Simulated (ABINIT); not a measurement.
**Barium (Im-3m): electron-phonon coupling**

How strong is the electron-phonon coupling in Barium (Im-3m)?

Method: DFT LDA, scalar-relativistic, plane waves, PseudoDojo norm-conserving pseudopotentials, in ABINIT 10.8.3.

The database entry behind the starting cell differs from later determinations by our own check (0.1 to 0.3 % short, probably kX units), so it need not match the best structure at ambient conditions.

## (1) The structure

Symmetry: Im-3m, No. 229, cubic system. The conventional cell has a = 5.013 Å, b = 5.013 Å, c = 5.013 Å, α = 90.00°, β = 90.00°, γ = 90.00°. Ba has 8 Ba at 4.34 Å nearest.

## (2) A first look

A first run with smearing and empty bands tells whether the crystal has a gap, which decides between fixed occupations and smearing later on.

Contents of probe.abi:

```
# ground state
tolvrs 1.0d-08
prtden 1
prtwf 1

# basis, mesh and filling
ecut 21.5
ngkpt 6 6 6
nshiftk 1
shiftk 0.0 0.0 0.0
istwfk *1
occopt 7
tsmear 0.005
nband 11
nstep 100
diemac 9.0
prtebands 0
prtgsr 0

# cell and atoms
acell 3*1.0 Angstrom
rprim 
    -2.5065 2.5065 2.5065
    2.5065 -2.5065 2.5065
    2.5065 2.5065 -2.5065
ntypat 1
znucl 56
natom 1
typat 1
xred 
    0.0 0.0 0.0
pp_dirpath "./pseudo"
pseudos "Ba.upf"
```

Command:

```console
$ OMP_NUM_THREADS=1 mpirun -n 4 abinit probe.abi > probe.log
```

Numbers of over 12 decimals in the logs are rounded to 6 here.

probe.abo, the main output file:

```text
[banners, grids, parts of the stress and lines that vanish by symmetry left out]
- input  file    -> probe.abi
- output file    -> probe.abo
- root for input  files -> probei
[...]
Symmetries : space group Im -3 m (#229); Bravais cI (body-center cubic)
[...]
mpw =        2038          nfft =       46656          nkpt =          16
[...]
== DATASET  1 ==================================================================
[...]
cutoff_energies: {ecut:  21.5, pawecutdg:  -1.0, }
[...]
ETOT  1  -28.161956067458    -2.816E+01 1.656E-02 1.999E-01
 ETOT  2  -28.167563346114    -5.607E-03 6.339E-04 3.819E-02
 ETOT  3  -28.167568160106    -4.814E-06 2.112E-04 2.760E-03
 ETOT  4  -28.167568437781    -2.777E-07 1.145E-04 2.795E-05
 ETOT  5  -28.167568444198    -6.417E-09 2.491E-05 5.822E-07
 ETOT  6  -28.167568444312    -1.142E-10 6.063E-05 1.106E-08
 ETOT  7  -28.167568444314    -1.801E-12 3.872E-06 2.989E-10
 At SCF step    7       vres2   =  2.99E-10 < tolvrs=  1.00E-08 =>converged.
[...]
sigma(1 1)=  4.01607067E-05  sigma(3 2)=  0.00000000E+00
  sigma(2 2)=  4.01607067E-05  sigma(3 1)=  0.00000000E+00
  sigma(3 3)=  4.01607067E-05  sigma(2 1)=  0.00000000E+00
[...]
convergence: {deltae: -1.801E-12, res2:  2.989E-10, residm:  3.872E-06, diffor: null, }
etotal    :  -2.81675684E+01
[...]
sigma(1 1)=  4.01607067E-05  sigma(3 2)=  0.00000000E+00
  sigma(2 2)=  4.01607067E-05  sigma(3 1)=  0.00000000E+00
  sigma(3 3)=  4.01607067E-05  sigma(2 1)=  0.00000000E+00
[...]
- sigma(1 1)=  1.18156878E+00  sigma(3 2)=  0.00000000E+00
- sigma(2 2)=  1.18156878E+00  sigma(3 1)=  0.00000000E+00
- sigma(3 3)=  1.18156878E+00  sigma(2 1)=  0.00000000E+00
[...]
fcart     -0.0000000000E+00 -0.0000000000E+00 -0.0000000000E+00
           strten      4.0160706699E-05  4.0160706699E-05  4.0160706699E-05
================================================================================

[key lines of the parts left out:]
pressure_GPa:  -1.1816E+00
```

It took 3.7 s on 4 MPI ranks of Intel Xeon Platinum 8559C (Emerald Rapids), shared host.

This step gave:

```yaml
volume_per_atom: 62.99 Å³
pressure: -1.182 GPa
gap_on_the_k_mesh: 0 eV
```

No gap opens on this mesh, so smearing is kept; the printed pressure holds the stress of the finite basis too.

## (3) Relaxation

The harmonic expansion needs vanishing forces, and a free crystal bears no stress, so cell and atoms are brought to rest. Stress is more sensitive to the basis than forces are: the last 3 Ha under the cutoff are smoothed with ecutsm, and the cutoff is raised above that of the later runs.

Contents of relax.abi:

```
# relaxation
ionmov 2
optcell 2
dilatmx 1.08
ntime 40
tolmxf 1.0d-05
tolvrs 1.0d-14
prtwf 0
prtden 0
chksymtnons 0

# basis, mesh and filling
ecut 28.0
ecutsm 3.0
ngkpt 8 8 8
nshiftk 1
shiftk 0.0 0.0 0.0
istwfk *1
occopt 7
tsmear 0.01
nband 11
nstep 100
diemac 1000000.0
prtebands 0
prtgsr 0

# cell and atoms
acell 3*1.0 Angstrom
rprim 
    -2.5065 2.5065 2.5065
    2.5065 -2.5065 2.5065
    2.5065 2.5065 -2.5065
ntypat 1
znucl 56
natom 1
typat 1
xred 
    0.0 0.0 0.0
pp_dirpath "./pseudo"
pseudos "Ba.upf"
```

Command:

```console
$ OMP_NUM_THREADS=1 mpirun -n 4 abinit relax.abi > relax.log
```

relax.abo, the main output file:

```text
[banners, grids, parts of the stress and lines that vanish by symmetry left out]
- input  file    -> relax.abi
- output file    -> relax.abo
- root for input  files -> relaxi
[...]
Symmetries : space group Im -3 m (#229); Bravais cI (body-center cubic)
[...]
mpw =        3812          nfft =       91125          nkpt =          29
[...]
== DATASET  1 ==================================================================
[...]
cutoff_energies: {ecut:  28.0, pawecutdg:  -1.0, }
[...]
ETOT  1  -28.161640072060    -2.816E+01 3.743E-02 3.587E-01
 ETOT  2  -28.168551369912    -6.911E-03 2.451E-03 6.134E-02
 ETOT  3  -28.168554809138    -3.439E-06 5.408E-04 5.840E-03
 ETOT  4  -28.168555099096    -2.900E-07 1.833E-04 4.922E-05
 ETOT  5  -28.168555103394    -4.298E-09 9.628E-05 1.775E-06
[...]
At SCF step   10       vres2   =  3.00E-17 < tolvrs=  1.00E-14 =>converged.
[...]
sigma(1 1)=  4.25271940E-05  sigma(3 2)=  0.00000000E+00
  sigma(2 2)=  4.25271940E-05  sigma(3 1)=  0.00000000E+00
  sigma(3 3)=  4.25271940E-05  sigma(2 1)=  0.00000000E+00
[...]
convergence: {deltae:  1.140E-12, res2:  2.999E-17, residm:  5.308E-06, diffor: null, }
etotal    :  -2.81685551E+01
[...]
ETOT  1  -28.168611111938    -2.817E+01 4.859E-04 1.888E-01
[...]
At SCF step    9       vres2   =  7.88E-17 < tolvrs=  1.00E-14 =>converged.
[...]
sigma(1 1)=  4.16776296E-05  sigma(3 2)=  0.00000000E+00
  sigma(2 2)=  4.16776296E-05  sigma(3 1)=  0.00000000E+00
  sigma(3 3)=  4.16776296E-05  sigma(2 1)=  0.00000000E+00
[...]
convergence: {deltae:  7.212E-13, res2:  7.881E-17, residm:  4.781E-09, diffor: null, }
etotal    :  -2.81686235E+01
[...]
ETOT  1  -28.151724008127    -2.815E+01 4.364E-01 2.773E+02
[...]
At SCF step   10       vres2   =  9.63E-17 < tolvrs=  1.00E-14 =>converged.
[...]
sigma(1 1)= -5.87462033E-06  sigma(3 2)=  0.00000000E+00
  sigma(2 2)= -5.87462033E-06  sigma(3 1)=  0.00000000E+00
  sigma(3 3)= -5.87462033E-06  sigma(2 1)=  0.00000000E+00
[...]
convergence: {deltae: -1.467E-12, res2:  9.630E-17, residm:  2.728E-07, diffor: null, }
etotal    :  -2.81699225E+01
[...]
ETOT  1  -28.169732628058    -2.817E+01 4.999E-06 3.319E+00
[...]
At SCF step    9       vres2   =  3.05E-16 < tolvrs=  1.00E-14 =>converged.
[...]
sigma(1 1)=  5.26670038E-07  sigma(3 2)=  0.00000000E+00
  sigma(2 2)=  5.26670038E-07  sigma(3 1)=  0.00000000E+00
  sigma(3 3)=  5.26670038E-07  sigma(2 1)=  0.00000000E+00
[...]
convergence: {deltae:  3.908E-14, res2:  3.050E-16, residm:  8.954E-09, diffor: null, }
etotal    :  -2.81699395E+01
[...]
ETOT  1  -28.169938190863    -2.817E+01 3.797E-08 2.312E-02
[...]
ETOT  7  -28.169939637935    -3.126E-13 5.609E-10 6.885E-14
 ETOT  8  -28.169939637936    -5.542E-13 8.332E-11 4.401E-16
 At SCF step    8       vres2   =  4.40E-16 < tolvrs=  1.00E-14 =>converged.
[...]
sigma(1 1)=  4.73787545E-09  sigma(3 2)=  0.00000000E+00
  sigma(2 2)=  4.73787545E-09  sigma(3 1)=  0.00000000E+00
  sigma(3 3)=  4.73787545E-09  sigma(2 1)=  0.00000000E+00
[...]
convergence: {deltae: -5.542E-13, res2:  4.401E-16, residm:  8.332E-11, diffor: null, }
etotal    :  -2.81699396E+01
[...]
At Broyd/MD step   5, gradients are converged :
[...]
sigma(1 1)=  4.73787545E-09  sigma(3 2)=  0.00000000E+00
  sigma(2 2)=  4.73787545E-09  sigma(3 1)=  0.00000000E+00
  sigma(3 3)=  4.73787545E-09  sigma(2 1)=  0.00000000E+00
[...]
- sigma(1 1)=  1.39393108E-04  sigma(3 2)=  0.00000000E+00
- sigma(2 2)=  1.39393108E-04  sigma(3 1)=  0.00000000E+00
- sigma(3 3)=  1.39393108E-04  sigma(2 1)=  0.00000000E+00
[...]
fcart     -0.0000000000E+00 -0.0000000000E+00 -0.0000000000E+00
           strten      4.7378754524E-09  4.7378754520E-09  4.7378754524E-09
================================================================================

[key lines of the parts left out:]
pressure_GPa:  -1.3939E-04
Total energy (etotal) [Ha]= -2.81699396379357E+01
```

Elapsed: 45 s, on 4 MPI ranks.

Relaxation path:

| step | energy less that of the first step (eV) | largest force (eV/Å) | volume (Å³) |
| --- | --- | --- | --- |
| 1 | 0.0000 | 0.0000 | 62.99 |
| 2 | -0.0019 | 0.0000 | 62.75 |
| 3 | -0.0372 | 0.0000 | 53.36 |
| 4 | -0.0377 | 0.0000 | 54.32 |
| 5 | -0.0377 | 0.0000 | 54.24 |

| conventional cell, symmetrised | before | after | change |
| --- | --- | --- | --- |
| a (Å) | 5.013 | 4.769 | -4.9 % |
| b (Å) | 5.013 | 4.769 | -4.9 % |
| c (Å) | 5.013 | 4.769 | -4.9 % |
| volume (Å³/atom) | 62.99 | 54.24 | -13.9 % |

The relaxed structure:

```cif
data_structure
_symmetry_space_group_name_H-M 'P 1'
_symmetry_Int_Tables_number 1
_cell_length_a 4.1303
_cell_length_b 4.1303
_cell_length_c 4.1303
_cell_angle_alpha 109.471
_cell_angle_beta 109.471
_cell_angle_gamma 109.471
_cell_volume 54.24
loop_
_atom_site_label
_atom_site_type_symbol
_atom_site_fract_x
_atom_site_fract_y
_atom_site_fract_z
_atom_site_occupancy
Ba1 Ba 0.00000 0.00000 0.00000 1
```

Read from the output:

```
volume per atom : 54.24 Å³
pressure        : -1.39e-4 GPa
```

The volume changes by -13.9 % in this run and stands -13.9 % from the first cell.

## (4) Self-consistent run for the response

First-order wavefunctions inherit every error of the ground state, hence the very tight tolvrs. Smearing stays on, as the first look found no gap above 0.3 eV.

Contents of gs.abi:

```
# ground state
tolvrs 1.0d-16
prtden 1
prtwf 1

# basis, mesh and filling
ecut 21.5
ngkpt 8 8 8
nshiftk 1
shiftk 0.0 0.0 0.0
istwfk *1
occopt 7
tsmear 0.01
nband 11
nstep 100
diemac 1000000.0
prtebands 0
prtgsr 0

# cell and atoms
acell 3*1.0 Angstrom
rprim 
    -2.384610702 2.384610702 2.384610702
    2.384610702 -2.384610702 2.384610702
    2.384610702 2.384610702 -2.384610702
ntypat 1
znucl 56
natom 1
typat 1
xred 
    0.0 0.0 0.0
pp_dirpath "./pseudo"
pseudos "Ba.upf"
```

Command:

```console
$ OMP_NUM_THREADS=1 mpirun -n 4 abinit gs.abi > gs.log
```

gs.abo, the main output file:

```text
[banners, grids, parts of the stress and lines that vanish by symmetry left out]
- input  file    -> gs.abi
- output file    -> gs.abo
- root for input  files -> gsi
[...]
Symmetries : space group Im -3 m (#229); Bravais cI (body-center cubic)
[...]
mpw =        1764          nfft =       46656          nkpt =          29
[...]
== DATASET  1 ==================================================================
[...]
cutoff_energies: {ecut:  21.5, pawecutdg:  -1.0, }
[...]
ETOT  1  -28.163982706189    -2.816E+01 1.788E-02 4.457E-01
 ETOT  2  -28.169922220046    -5.940E-03 1.672E-03 1.688E-02
 ETOT  3  -28.169924476034    -2.256E-06 3.830E-04 1.196E-03
 ETOT  4  -28.169924590221    -1.142E-07 1.440E-04 1.200E-05
 ETOT  5  -28.169924592223    -2.001E-09 5.364E-05 4.072E-07
[...]
ETOT  9  -28.169924592285    -3.482E-13 3.211E-06 1.358E-15
 ETOT 10  -28.169924592285     4.476E-13 6.523E-06 1.559E-18
 At SCF step   10       vres2   =  1.56E-18 < tolvrs=  1.00E-16 =>converged.
[...]
sigma(1 1)=  3.48680014E-07  sigma(3 2)=  0.00000000E+00
  sigma(2 2)=  3.48680014E-07  sigma(3 1)=  0.00000000E+00
  sigma(3 3)=  3.48680014E-07  sigma(2 1)=  0.00000000E+00
[...]
convergence: {deltae:  4.476E-13, res2:  1.559E-18, residm:  6.523E-06, diffor: null, }
etotal    :  -2.81699246E+01
[...]
sigma(1 1)=  3.48680014E-07  sigma(3 2)=  0.00000000E+00
  sigma(2 2)=  3.48680014E-07  sigma(3 1)=  0.00000000E+00
  sigma(3 3)=  3.48680014E-07  sigma(2 1)=  0.00000000E+00
[...]
- sigma(1 1)=  1.02585202E-02  sigma(3 2)=  0.00000000E+00
- sigma(2 2)=  1.02585202E-02  sigma(3 1)=  0.00000000E+00
- sigma(3 3)=  1.02585202E-02  sigma(2 1)=  0.00000000E+00
[...]
fcart     -0.0000000000E+00 -0.0000000000E+00 -0.0000000000E+00
           strten      3.4868001445E-07  3.4868001445E-07  3.4868001445E-07
================================================================================

[key lines of the parts left out:]
pressure_GPa:  -1.0259E-02
```

Elapsed: 5.9 s, on 4 MPI ranks.

Read from the output:

```
pressure : -0.01026 GPa
```

The cell stands at -0.010 GPa, close enough for phonons.

(Part 1 of 5 ends here.)

[Host names and launcher messages were left out of these logs when they were recorded.]

[Logs are printed without paths, hosts, clocks, repeated set-up lines and the standing remarks that a program may print on its own settings, such as how far it seeks lower states.]

[Hosts, paths, dates, database ids (printed as entryN), source tags and the programs' standing remarks are cut or masked in the printed files.]
